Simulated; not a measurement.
# LuAsO4 (I4_1/amd): the host for defect calculations, part 2 of 3

Before any defect goes in: LuAsO4 (I4_1/amd) at rest, and how it screens a charge.

Plane-wave PAW DFT, LDA; relaxation of the host's cell and atoms; PAW set soft_1 (the session's first sound run).

So far: The structure; Host cell relaxation.

**3. Dielectric tensors of the host**

The response to a uniform electric field gives the electronic dielectric tensor.

This step: plane-wave PAW DFPT, PBEsol; dielectric tensors, Born charges and zone-centre modes of the host; PAW set soft_1.

Contents of eps/input.yaml:

```yaml
crystal:
  lattice:
    - [-3.4348161743, 3.4348161743, 3.0845032794]
    - [3.4348161743, -3.4348161743, 3.0845032794]
    - [3.4348161743, 3.4348161743, -3.0845032794]
  atoms:
    - { symbol: Lu, position: [0.0, 0.0, 0.0] }
    - { symbol: Lu, position: [0.75, 0.25, 0.5] }
    - { symbol: As, position: [0.25, 0.75, 0.5] }
    - { symbol: As, position: [0.5, 0.5, 0.0] }
    - { symbol: O, position: [0.5039049509, 0.319959868, 0.1839450829] }
    - { symbol: O, position: [0.069959868, 0.3860147851, 0.3160549171] }
    - { symbol: O, position: [0.069959868, 0.7539049509, 0.6839450829] }
    - { symbol: O, position: [0.1360147851, 0.319959868, 0.8160549171] }
    - { symbol: O, position: [0.680040132, 0.8639852149, 0.1839450829] }
    - { symbol: O, position: [0.2460950491, 0.930040132, 0.3160549171] }
    - { symbol: O, position: [0.6139852149, 0.930040132, 0.6839450829] }
    - { symbol: O, position: [0.680040132, 0.4960950491, 0.8160549171] }
basis:
  ecutwfc: 420
hamiltonian:
  xc: pbesol
  pseudopotentials: { kind: paw, paw: { folder: soft_1 }, xc_functional: pbe }
kpoints:
  mp_grid: { grid: [5, 5, 5] }
scf:
  occupations: { method: fixed }
  max_iter: 100
phonons:
  method: dfpt
  dielectric: true
  rigid_motions: translations
```

The run is started by

```sh
$ dft run input.yaml --threads 4 --pin off --max-ram 15073MiB --backend cpu --events-out ev --progress --plain --runs-dir out
```

Numbers of over 12 decimals in the logs are rounded to 6 here.

Log:

```text
[...]
Crystal: 12 atoms, lattice volume = 145.563 Å³
Basis set: ecut = 420 eV, 2855 PW (Γ), exchange–correlation on 80×80×80 points (8 copies of the dense FFT grid, shifted against one another)
Bands: 77, of which v1, the nominal top of the filled ones, is band 64 counted from 1 (63 counted from 0)
Symmetry: 16 space group operations
k-points: 63 of 125 (irreducible under 1 space group operation, time reversal used)
[...]
SCF iter   1: F=—  HF=-43357.074770 eV  |F-HF|=—  |Δ(HF+E_count)|=         —  Δρ=1.14e-1  dr2=3.54e1  ethr=3.10e-3  ⟨swp⟩=5.0  Hψ=17346  notcnv=0  defer=479
[...]
SCF iter  14: F=-43345.395644 eV  HF=-43345.395644 eV  |F-HF|=7.28e-12  |Δ(HF+E_count)|=  2.18e-10  Δρ=1.25e-7  dr2=2.23e-11  ethr=1.00e-12  ⟨swp⟩=20.1  Hψ=46963  notcnv=0
SCF 1 converged in 14 iterations: F = -43345.395644 eV  dr2 = 2.23e-11
[...]
NSCF: frozen V_eff on 9 k-points
DFPT response loops at Γ: preconditioner auto → none (the input reference at scf.mixing.eps_inf says where Resta's filter doesn't serve); β = 0.50; Broyden in place of MSR1
SCF converged after 14 iterations
Free energy (F): -43345.395644 eV
[...]
Internal energy: -43345.395644 eV  (E = F + TS)
E sigma→0 (E₀):  -43345.395644 eV
Fermi energy:    8.578174 eV
[...]
--- Band table (eV; the first three rows and the last of 63) ---
[...]
[... further k-points left out ...]
--- Phonons (Γ-DFPT): 7 representative perturbations + reference, on 63 of 125 k-points (Σ response iterations 34) ---
  k mesh reduced under 1 symmetry operation, with k and −k counted as one. Each operation leaves every solved perturbation unchanged. A smaller set is not considered because the run solves the response to a homogeneous field
  ASR residual: 6.184e-5 → 0.000e0 eV/Å²; symmetrization residual: 9.295e-6 eV/Å²
  ASR residual per site (eV/Å²): 6.18e-5 6.18e-5 1.49e-5 1.49e-5 4.20e-5 4.20e-5 4.20e-5 4.20e-5 4.20e-5 4.20e-5 4.20e-5 4.20e-5
  Γ frequencies (cm⁻¹): 0.00 0.00 0.00 27.89 109.65 109.65 130.59 148.98 148.98 184.30 185.21 185.21 197.59 236.84 257.47 257.47 258.16 292.41 292.41 325.25 331.60 331.60 402.07 420.83 420.83 442.58 492.79 502.45 800.11 800.11 834.90 834.90 867.65 881.02 [...]
  ε∞ (high-frequency dielectric tensor):
        3.562640     0.000000     0.000000
        0.000000     3.562640     0.000000
       -0.000000    -0.000000     4.065426
  ε⁰ (static dielectric tensor: ions relaxed, cell fixed):
        9.118935     0.000000    -0.000000
        0.000000     9.118935    -0.000000
       -0.000000    -0.000000    10.404377
  ε⁰ − ε∞ (ionic part):
        5.556294     0.000000    -0.000000
        0.000000     5.556294    -0.000000
       -0.000000    -0.000000     6.338950
  softest optical mode at Γ: 27.89 cm⁻¹; the repairs (sum rule, projections) moved no ω² at Γ by more than (2.55 cm⁻¹)²
  Born effective charges Z* (e; rows j = field, columns β = displacement):
    site 0:
         3.95245    0.00000    0.00000
        -0.00000    3.95245    0.00000
         0.00000    0.00000    4.07630
    site 1:
         3.95245    0.00000    0.00000
        -0.00000    3.95245    0.00000
         0.00000   -0.00000    4.07630
    site 2:
         3.34276   -0.00000    0.00000
        -0.00000    3.34276    0.00000
         0.00000   -0.00000    4.26053
    site 3:
         3.34276    0.00000    0.00000
        -0.00000    3.34276    0.00000
         0.00000   -0.00000    4.26053
    site 4:
        -1.05599    0.00000    0.00000
         0.00000   -2.59161    0.49802
         0.00000    0.39718   -2.08421
    site 5:
        -2.59161    0.00000   -0.49802
         0.00000   -1.05599    0.00000
        -0.39718    0.00000   -2.08421
    site 6:
        -2.59161    0.00000    0.49802
        -0.00000   -1.05599    0.00000
         0.39718   -0.00000   -2.08421
    site 7:
        -1.05599   -0.00000    0.00000
        -0.00000   -2.59161   -0.49802
         0.00000   -0.39718   -2.08421
    site 8:
        -2.59161    0.00000   -0.49802
         0.00000   -1.05599    0.00000
        -0.39718    0.00000   -2.08421
    site 9:
        -1.05599   -0.00000    0.00000
        -0.00000   -2.59161    0.49802
         0.00000    0.39718   -2.08421
    site 10:
        -1.05599    0.00000    0.00000
[...]
site 11:
[...]
Z* charge neutrality: 6.671e-5 e pre-enforcement
  k-mesh period / interband length: 28.8 Å / 1.38 Å = 20.88 at k = (0.0000, 0.0000, 0.0000), direct gap 4.061 eV — 14 or more, which is no proof of convergence
  optical modes at Γ without the LO–TO term, one row a degenerate level:
      ω (cm⁻¹)  modes    IR ((D/Å)²/amu)
[...]
optical modes at Γ + LO–TO along q̂ = [1.0000, 0.0000, 0.0000]:
      ω (cm⁻¹)  modes    IR ((D/Å)²/amu)
[...]
optical modes at Γ + LO–TO along q̂ = [0.0000, 1.0000, 0.0000]:
      ω (cm⁻¹)  modes    IR ((D/Å)²/amu)
[...]
optical modes at Γ + LO–TO along q̂ = [0.0000, 0.0000, 1.0000]:
      ω (cm⁻¹)  modes    IR ((D/Å)²/amu)
[...]
331.60      2            15.7489
        402.07      1             0.0000
        420.83      2             0.0000
        492.79      1             0.0000
        502.45      1             0.0000
        517.85      1            18.4214
        800.11      2            78.1870
        834.90      2             0.0000
        881.02      1             0.0000
        895.07      1             0.0000
        897.75      1             0.0000
        944.09      1            44.6176
```

The job ended after 6.1 min (4 threads of Arm Neoverse V2, shared host; peak memory 3 GiB; 24 min of CPU time).

Electronic dielectric tensor:

```
3.56 0.00 0.00
0.00 3.56 0.00
0.00 0.00 4.07
```

Static dielectric tensor:

```
 9.12  0.00  0.00
 0.00  9.12  0.00
 0.00  0.00 10.40
```

The principal values of the electronic dielectric tensor are 3.56, 3.56 and 4.07. The principal values of the static dielectric tensor are 9.12, 9.12 and 10.40.

**4. Primitive cell on a dense mesh**

A dense mesh gives the host's converged energy, against which the supercell's sampling is tested.

This step: plane-wave PAW DFT, LDA; single point of the host's primitive cell on a dense mesh; PAW set soft_1.

dense/input.yaml, as its differences from eps/input.yaml of step 3:

```diff
@@ -20,13 +20,10 @@
   ecutwfc: 420
+  xc_grid: 2
 hamiltonian:
-  xc: pbesol
+  xc: lda
   pseudopotentials: { kind: paw, paw: { folder: soft_1 }, xc_functional: pbe }
 kpoints:
-  mp_grid: { grid: [5, 5, 5] }
+  mp_grid: { grid: [6, 6, 6] }
 scf:
-  occupations: { method: fixed }
-  max_iter: 100
-phonons:
-  method: dfpt
-  dielectric: true
-  rigid_motions: translations
+  occupations: { method: fermi_dirac, width: 0.01 }
+  max_iter: 80
```

Log:

```text
[...]
Crystal: 12 atoms, lattice volume = 145.563 Å³
Basis set: ecut = 420 eV, 2855 PW (Γ), exchange–correlation on 80×80×80 points (8 copies of the dense FFT grid, shifted against one another)
Bands: 76, of which v1, the nominal top of the filled ones, is band 64 counted from 1 (63 counted from 0)
Symmetry: 16 space group operations
[...]
k-points: 30 of 216
[...]
SCF iter   1: F=—  HF=-42997.382081 eV  |F-HF|=—  |Δ(HF+E_count)|=         —  Δρ=1.14e-1  dr2=3.58e1  ethr=3.10e-3  ⟨swp⟩=5.5  Hψ=9338  notcnv=0  defer=3
[...]
SCF iter   3: F=—  HF=-42986.395920 eV  |F-HF|=—  |Δ(HF+E_count)|=    1.65e0  Δρ=3.04e-2  dr2=1.65e0  ethr=3.10e-3  ⟨swp⟩=4.1  Hψ=6272  notcnv=0  defer=102
automatic band count: iteration 3 solves 74 bands in place of 76: the levels show a gap, and the empty bands left out lie too high to hold charge; the band table lists the bands solved (type scf.n_extra_bands for more)
SCF iter   4: F=—  HF=-42985.159291 eV  |F-HF|=—  |Δ(HF+E_count)|=    1.24e0  Δρ=1.12e-2  dr2=1.57e-1  ethr=1.29e-3  ⟨swp⟩=4.9  Hψ=6653  notcnv=0  defer=103
[...]
SCF iter  11: F=-42985.215876 eV  HF=-42985.215876 eV  |F-HF|=1.23e-9  |Δ(HF+E_count)|=   6.73e-8  Δρ=3.71e-6  dr2=1.91e-8  ethr=1.14e-10  ⟨swp⟩=5.0  Hψ=8238  notcnv=0
SCF 1 converged in 11 iterations: F = -42985.215876 eV  dr2 = 1.91e-8
[...]
SCF converged after 11 iterations
Free energy (F): -42985.215876 eV
[...]
Internal energy: -42985.215876 eV  (E = F + TS)
E sigma→0 (E₀):  -42985.215876 eV
Fermi energy:    10.326744 eV
[...]
```

Run time: 7.8 s. Hardware: 4 threads; peak memory 0.68 GiB.

**5. Self-consistent run**

This step: plane-wave PAW DFT, LDA; single point of the defect-free supercell, a test of its k-points; PAW set soft_1.

System of this step: LuAsO4 (I4_1/amd). It takes space group I4_1/amd (No. 141, tetragonal). Conventional cell: a = 6.870 Å, b = 6.870 Å, c = 6.169 Å, α = 90.00°, β = 90.00°, γ = 90.00°. Nearest to Lu lie 8 O at 2.21 to 2.34 Å. Nearest to As lie 4 O at 1.68 Å. Nearest to O lie 1 As at 1.68 Å and 2 Lu at 2.21 to 2.34 Å. Farther neighbours and most contacts between anions are not listed.

Contents of pristine.sampling/input.yaml:

```yaml
crystal:
  lattice:
    - [6.8696323486, 0.0, 0.0]
    - [0.0, 6.8696323486, 0.0]
    - [0.0, 0.0, 6.1690065588]
  atoms:
    - { symbol: Lu, position: [0.0, 0.0, 0.0] }
    - { symbol: Lu, position: [0.5, 0.5, 0.5] }
    - { symbol: Lu, position: [0.0, 0.5, 0.25] }
    - { symbol: Lu, position: [0.5, 0.0, 0.75] }
    - { symbol: As, position: [0.0, 0.5, 0.75] }
    - { symbol: As, position: [0.5, 0.0, 0.25] }
    - { symbol: As, position: [0.0, 0.0, 0.5] }
    - { symbol: As, position: [0.5, 0.5, 0.0] }
    - { symbol: O, position: [0.0, 0.1839450829, 0.319959868] }
    - { symbol: O, position: [0.5, 0.6839450829, 0.819959868] }
    - { symbol: O, position: [0.3160549171, 0.0, 0.069959868] }
    - { symbol: O, position: [0.8160549171, 0.5, 0.569959868] }
    - { symbol: O, position: [0.1839450829, 0.5, 0.569959868] }
    - { symbol: O, position: [0.6839450829, 0.0, 0.069959868] }
    - { symbol: O, position: [0.0, 0.8160549171, 0.319959868] }
    - { symbol: O, position: [0.5, 0.3160549171, 0.819959868] }
    - { symbol: O, position: [0.1839450829, 0.0, 0.680040132] }
    - { symbol: O, position: [0.6839450829, 0.5, 0.180040132] }
    - { symbol: O, position: [0.0, 0.3160549171, 0.930040132] }
    - { symbol: O, position: [0.5, 0.8160549171, 0.430040132] }
    - { symbol: O, position: [0.0, 0.6839450829, 0.930040132] }
    - { symbol: O, position: [0.5, 0.1839450829, 0.430040132] }
    - { symbol: O, position: [0.3160549171, 0.5, 0.180040132] }
    - { symbol: O, position: [0.8160549171, 0.0, 0.680040132] }
basis:
  ecutwfc: 420
  xc_grid: 2
hamiltonian:
  xc: lda
  pseudopotentials: { kind: paw, paw: { folder: soft_1 }, xc_functional: pbe }
kpoints:
  mp_grid: { grid: [1, 1, 1], shift: [0.25, 0.25, 0.25] }
scf:
  occupations: { method: fermi_dirac, width: 0.01 }
  max_iter: 80
```

Log:

```text
[...]
Crystal: 24 atoms, lattice volume = 291.127 Å³
Basis set: ecut = 420 eV, 5713 PW (Γ), exchange–correlation on 96×96×90 points (8 copies of the dense FFT grid, shifted against one another)
Bands: 152, of which v1, the nominal top of the filled ones, is band 128 counted from 1 (127 counted from 0)
Symmetry: 8 space group operations
k-points: 1
[...]
SCF iter   1: F=—  HF=-85994.839313 eV  |F-HF|=—  |Δ(HF+E_count)|=         —  Δρ=1.14e-1  dr2=7.18e1  ethr=3.10e-3  ⟨swp⟩=5.0  Hψ=610  notcnv=0  defer=1
[...]
SCF iter  12: F=-85970.487889 eV  HF=-85970.487889 eV  |F-HF|=2.17e-7  |Δ(HF+E_count)|=   7.70e-9  Δρ=5.37e-6  dr2=8.82e-8  ethr=1.14e-10  ⟨swp⟩=5.0  Hψ=615  notcnv=0
SCF 1 converged in 12 iterations: F = -85970.487889 eV  dr2 = 8.82e-8
[...]
SCF converged after 12 iterations
Free energy (F): -85970.487889 eV
[...]
Internal energy: -85970.487889 eV  (E = F + TS)
E sigma→0 (E₀):  -85970.487889 eV
Fermi energy:    10.791057 eV
[...]
```

Run time: 1.6 s. Hardware: 4 threads; peak memory 0.51 GiB.

This step gave:

| Item | Value |
| --- | --- |
| energy over dense mesh | -0.002339 eV/atom |

**6. Defect free supercell relaxed from its symmetric sites**

This cell, the one that will hold the defects, is built from the relaxed host. Its coarser k-points can move the atoms a little, so it is relaxed from the symmetric sites, as the reference for the test of stability.

This step: plane-wave PAW DFT, LDA; relaxation of the defect-free supercell from its symmetric sites; PAW set soft_1.

pristine.symmetric/input.yaml, as its differences from pristine.sampling/input.yaml of step 5:

```diff
@@ -41 +41,12 @@
   max_iter: 80
+output:
+  forces: true
+relax:
+  f_tol: 0.01
+  max_steps: 60
+  escape_saddle: false
+checkpoint:
+  write: "../pristine.symmetric.run"
+  compress: false
+  write_wavefunctions: false
+  write_every: 100000
```

Log:

```text
[...]
Crystal: 24 atoms, lattice volume = 291.127 Å³
Basis set: ecut = 420 eV, 5713 PW (Γ), exchange–correlation on 96×96×90 points (8 copies of the dense FFT grid, shifted against one another)
Bands: 154, of which v1, the nominal top of the filled ones, is band 128 counted from 1 (127 counted from 0)
Symmetry: 8 space group operations
k-points: 1
[...]
SCF iter   1: F=—  HF=-85994.838703 eV  |F-HF|=—  |Δ(HF+E_count)|=         —  Δρ=1.14e-1  dr2=7.18e1  ethr=3.10e-3  ⟨swp⟩=5.0  Hψ=625  notcnv=0  defer=3
[...]
SCF iter  11: F=-85970.487889 eV  HF=-85970.487889 eV  |F-HF|=2.89e-7  |Δ(HF+E_count)|=   1.30e-6  Δρ=1.77e-5  dr2=7.89e-7  ethr=9.77e-10  ⟨swp⟩=6.0  Hψ=794  notcnv=0
SCF 1 converged in 11 iterations: F = -85970.487889 eV  dr2 = 7.89e-7
[...]
relax step   1: F+E_penalty+E_count = -85970.48788878 eV  Δ(F+E_penalty+E_count) = +0.000e0 eV  max|allowed force component| = 3.689e-2 eV/Å  Δτ_max = 0.0000 Å  (11 SCF iters, dr2 threshold 2.50e-6 eV, accepted)
[...]
relax step   2: F+E_penalty+E_count = -85970.48857561 eV  Δ(F+E_penalty+E_count) = -6.868e-4 eV  max|allowed force component| = 1.813e-2 eV/Å  Δτ_max = 0.0038 Å  (6 SCF iters, accepted)
SCF iter   1: F=—  HF=-85970.489093 eV  |F-HF|=—  |Δ(HF+E_count)|=         —  Δρ=4.76e-4  dr2=2.32e-4  ethr=4.35e-6  ⟨swp⟩=6.0  Hψ=311  notcnv=0  defer=22
[...]
SCF iter   5: F=-85970.488838 eV  HF=-85970.488838 eV  |F-HF|=3.46e-8  |Δ(HF+E_count)|=   1.23e-7  Δρ=6.08e-6  dr2=8.62e-8  ethr=3.91e-11  ⟨swp⟩=5.0  Hψ=902  notcnv=0
SCF 3 converged in 5 iterations: F = -85970.488838 eV  dr2 = 8.62e-8
relax step   3: F+E_penalty+E_count = -85970.48883762 eV  Δ(F+E_penalty+E_count) = -2.620e-4 eV  max|allowed force component| = 6.247e-3 eV/Å  Δτ_max = 0.0042 Å  (5 SCF iters, accepted)
SCF converged after 5 iterations
Free energy (F): -85970.488838 eV
[...]
Internal energy: -85970.488838 eV  (E = F + TS)
E sigma→0 (E₀):  -85970.488838 eV
Fermi energy:    10.788566 eV
[...]
--- Forces (eV/Å), atoms counted from 1 ---
  atom   1  Lu     0.00070039    -0.00070039    -0.00000000
  atom   2  Lu     0.00070039    -0.00070039    -0.00000000
  atom   3  Lu    -0.00070039     0.00070039    -0.00000000
  atom   4  Lu    -0.00070039     0.00070039    -0.00000000
  atom   5  As     0.00213789    -0.00213789     0.00000000
  atom   6  As     0.00213789    -0.00213789     0.00000000
  atom   7  As    -0.00213789     0.00213789     0.00000000
  atom   8  As    -0.00213789     0.00213789     0.00000000
  atom   9  O      0.00110304    -0.00512100    -0.00237615
  atom  10  O      0.00110304    -0.00512100    -0.00237615
  atom  11  O     -0.00055440     0.00624728     0.00586973
  atom  12  O     -0.00055440     0.00624728     0.00586973
  atom  13  O     -0.00512100     0.00110304    -0.00237615
  atom  14  O     -0.00512100     0.00110304    -0.00237615
  atom  15  O      0.00624728    -0.00055440     0.00586973
  atom  16  O      0.00624728    -0.00055440     0.00586973
  atom  17  O      0.00055440    -0.00624728    -0.00586973
  atom  18  O      0.00055440    -0.00624728    -0.00586973
  atom  19  O     -0.00110304     0.00512100     0.00237615
  atom  20  O     -0.00110304     0.00512100     0.00237615
  atom  21  O     -0.00624728     0.00055440    -0.00586973
  atom  22  O     -0.00624728     0.00055440    -0.00586973
  atom  23  O      0.00512100    -0.00110304     0.00237615
  atom  24  O      0.00512100    -0.00110304     0.00237615
  max |Σ_I F_I| component: 3.47e-18 eV/Å
--- Relaxed structure (3 steps of the walk, 3 accepted, 0 SCFs on fresh bases) ---
  F+E_penalty+E_count = -85970.48883762 eV   max|allowed force component| = 6.247e-3 eV/Å
  atoms:
    - { symbol: Lu, position: [-0.000254, 0.000254, 0] }
    - { symbol: Lu, position: [0.499746, 0.500254, 0.5] }
    - { symbol: Lu, position: [0.000254, 0.499746, 0.25] }
    - { symbol: Lu, position: [0.500254, -0.000254, 0.750000] }
    - { symbol: As, position: [-0.000199, 0.500199, 0.750000] }
    - { symbol: As, position: [0.499801, 0.000199, 0.25] }
    - { symbol: As, position: [0.000199, -0.000199, 0.5] }
    - { symbol: As, position: [0.500199, 0.499801, 0] }
    - { symbol: O, position: [0.000342, 0.184168, 0.320473] }
    - { symbol: O, position: [0.500342, 0.684168, 0.820473] }
    - { symbol: O, position: [0.316356, 0.000741, 0.069096] }
    - { symbol: O, position: [0.816356, 0.500741, 0.569096] }
    - { symbol: O, position: [0.184168, 0.500342, 0.570473] }
    - { symbol: O, position: [0.684168, 0.000342, 0.070473] }
    - { symbol: O, position: [0.000741, 0.816356, 0.319096] }
    - { symbol: O, position: [0.500741, 0.316356, 0.819096] }
    - { symbol: O, position: [0.183644, -0.000741, 0.680904] }
    - { symbol: O, position: [0.683644, 0.499259, 0.180904] }
    - { symbol: O, position: [-0.000342, 0.315832, 0.929527] }
    - { symbol: O, position: [0.499658, 0.815832, 0.429527] }
    - { symbol: O, position: [-0.000741, 0.683644, 0.930904] }
    - { symbol: O, position: [0.499259, 0.183644, 0.430904] }
    - { symbol: O, position: [0.315832, 0.499658, 0.179527] }
    - { symbol: O, position: [0.815832, -0.000342, 0.679527] }
```

Run time: 3.4 s. Hardware: 4 threads; peak memory 0.54 GiB; 12 s of CPU time.

The steps of the relaxation:

| step | energy less that of the first step (eV) | largest force component (eV/Å) |
| --- | --- | --- |
| 1 | 0.0000 | 0.0369 |
| 2 | -0.0007 | 0.0181 |
| 3 | -0.0009 | 0.0062 |

The run keeps the 8 symmetry operations that it works with, so distortions that break them were not tested.

Final coordinates:

```
Lu As O
1.0
     6.86963    0.00000    0.00000
     0.00000    6.86963    0.00000
     0.00000    0.00000    6.16901
Lu As O
4 4 16
Direct
  0.99975 0.00025 0.00000
  0.49975 0.50025 0.50000
  0.00025 0.49975 0.25000
  0.50025 0.99975 0.75000
  0.99980 0.50020 0.75000
  0.49980 0.00020 0.25000
  0.00020 0.99980 0.50000
  0.50020 0.49980 0.00000
  0.00034 0.18417 0.32047
  0.50034 0.68417 0.82047
  0.31636 0.00074 0.06910
  0.81636 0.50074 0.56910
  0.18417 0.50034 0.57047
  0.68417 0.00034 0.07047
  0.00074 0.81636 0.31910
  0.50074 0.31636 0.81910
  0.18364 0.99926 0.68090
  0.68364 0.49926 0.18090
  0.99966 0.31583 0.92953
  0.49966 0.81583 0.42953
  0.99926 0.68364 0.93090
  0.49926 0.18364 0.43090
  0.31583 0.49966 0.17953
  0.81583 0.99966 0.67953
```

First to last step the energy falls by 0.001 eV; the largest move, 0.008 Å, is that of O15 and 7 other atoms alike.

(Part 2 of 3 ends here.)

[Logs are printed without paths, hosts, clocks, repeated set-up lines and the standing remarks that a program may print on its own settings, such as how far it seeks lower states.]

[Hosts, paths, dates, database ids (printed as entryN), source tags and the programs' standing remarks are cut or masked in the printed files.]

[Runs of the host that timed out are not shown.]

[For some hosts the program warned that the k-mesh of the response run may be too coarse for force constants and the static dielectric constant; such warnings are not always shown.]
